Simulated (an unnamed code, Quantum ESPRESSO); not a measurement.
Computed results, one entry a study. Some values are withheld and marked by numbers in brackets.

## BaSi2 (P6/mmm): from the cell to the phonon bands

The structure is hexagonal, space group P6/mmm (No. 191). Conventional cell: a = 4.066 Å, b = 4.066 Å, c = 4.957 Å, α = 90.00°, β = 90.00°, γ = 120.00°. Nearest to Ba lie 12 Si at 3.41 Å. Nearest to Si lie 3 Si at 2.35 Å and 6 Ba at 3.41 Å. Farther neighbours are not listed.

| Quantity | Value |
| --- | --- |
| method | DFT LDA, scalar-relativistic, plane waves, PseudoDojo norm-conserving pseudopotentials |
| program | Quantum ESPRESSO 7.5 |
| settings of one run | cutoff 43 Ry, 10×10×6 k-mesh, Marzari-Vanderbilt occupations, smearing width 0.02 Ry, response threshold 1.00e-18, electron phonon on, 2×2×2 q-mesh |
| notes | The most unstable solved mode lies at q = (0, 0, -0.5), on the zone boundary, so the distortion that it points to doubles the cell. These are harmonic frequencies at zero temperature: anharmonic shifts and linewidths and thermal expansion are left out. Spin-orbit coupling is left out, which can matter for the heavy elements here. In a metal the frequencies hang on the k mesh and the smearing, most of all near Kohn anomalies. The relaxation ran at 43 Ry, under the 57 Ry recommended for these files; the stress of so short a basis can leave the cell about one per cent too small. The q mesh stands for a supercell only 8.1 Å across, so branches between the solved wavevectors are rough. |
| space group after relaxation | P6/mmm |
| volume per atom | 23.7 Å³ |
| highest optical zone-centre mode (no LO-TO term) | [1] |
| lowest optical zone-centre mode | -92.6 cm⁻¹ |
| q mesh | 2×2×2 |
| lowest mode on the q mesh (acoustic ones at the zone centre apart) | -110.0 cm⁻¹ |
| imaginary modes on the q mesh | yes |

**Question.** What are the withheld values?

[1] highest optical zone-centre mode (no LO-TO term) (BaSi2): 442.4 cm⁻¹. BaSi2 (P6/mmm) is unstable: a mode solved on the 2×2×2 mesh is imaginary, 110i cm⁻¹; its spectrum reaches 442 cm⁻¹.

Wall times in the study that this comes from, which may hold more runs than are used here (LDA, BaSi2, 3 atoms, cutoff 43 Ry), on shared hosts:

| program | run | k-mesh | q-mesh | hardware | runs | wall time |
| --- | --- | --- | --- | --- | --- | --- |
| Quantum ESPRESSO's pw.x | SCF | 6×6×4 | – | 8 MPI ranks of Arm Neoverse V2 | 1 | 2.2 s |
| Quantum ESPRESSO's pw.x | cell relaxation | 9×9×6 | – | 8 MPI ranks of Arm Neoverse V2 | 1 | 31 s |
| Quantum ESPRESSO's pw.x | SCF | 10×10×6 | – | 8 MPI ranks of Arm Neoverse V2 | 2 | 4.6 s each |
| Quantum ESPRESSO's pw.x | SCF | 20×20×12 | – | 8 MPI ranks of Arm Neoverse V2 | 1 | 21 s |
| Quantum ESPRESSO's ph.x | phonons by linear response | 10×10×6 | 2×2×2 | 8 MPI ranks of Arm Neoverse V2 | 1 | 7.4 min |
| Quantum ESPRESSO's q2r.x | real-space force constants | 10×10×6 | 2×2×2 | 1 thread of Arm Neoverse V2 | 1 | 0.48 s |
| Quantum ESPRESSO's matdyn.x | phonon dispersion | 10×10×6 | 2×2×2 | 1 thread of Arm Neoverse V2 | 1 | 0.48 s |
| Quantum ESPRESSO's matdyn.x | phonon density of states, Eliashberg function | 10×10×6 | 2×2×2 | 1 thread of Arm Neoverse V2 | 1 | 15 s |

Each time is that of one step. Some steps read the files of earlier runs, which need not all be listed here.

[Hosts, paths, dates, database ids (printed as entryN), source tags and the programs' standing remarks are cut or masked in the printed files.]
